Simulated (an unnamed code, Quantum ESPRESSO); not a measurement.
Consider LiC, space group Immm.

```xyz
4
Lattice="-1.7524 2.3704 2.5978 1.7524 -2.3704 2.5978 1.7524 2.3704 -2.5978" Properties=species:S:1:pos:R:3 pbc="T T T"
Li    0.0000    2.3704    1.2399
Li    1.7524    0.0000    1.3579
C     0.0000    0.6253    0.0000
C     0.0000    4.1154    0.0000
```

Method: DFT LDA, scalar-relativistic, plane waves, PseudoDojo norm-conserving pseudopotentials (unnamed code). Run with cutoff 1115.67 eV, 8×8×8 k-mesh, fixed occupations.

Q: Predict the high-frequency dielectric tensor.

The orthorhombic system has no axis of order above two, so three different principal values are allowed. The principal values of the high-frequency dielectric tensor are 3.13, 3.44 and 3.99.

High-frequency dielectric tensor:

```
3.13 0.00 0.00
0.00 3.99 0.00
0.00 0.00 3.44
```

Cost of the run (unnamed code, DFPT phonons, LDA, LiC, 4 atoms, k-mesh 8×8×8, cutoff 1115.7 eV): 88 s of wall time on 4 threads of Arm Neoverse V2, shared host.

[Host names and launcher messages were left out of these logs when they were recorded.]

[Logs are printed without paths, hosts, clocks, repeated set-up lines and the standing remarks that a program may print on its own settings, such as how far it seeks lower states.]

[Hosts, paths, dates, database ids (printed as entryN), source tags and the programs' standing remarks are cut or masked in the printed files.]

[This study's Quantum ESPRESSO runs used version 7.5.]
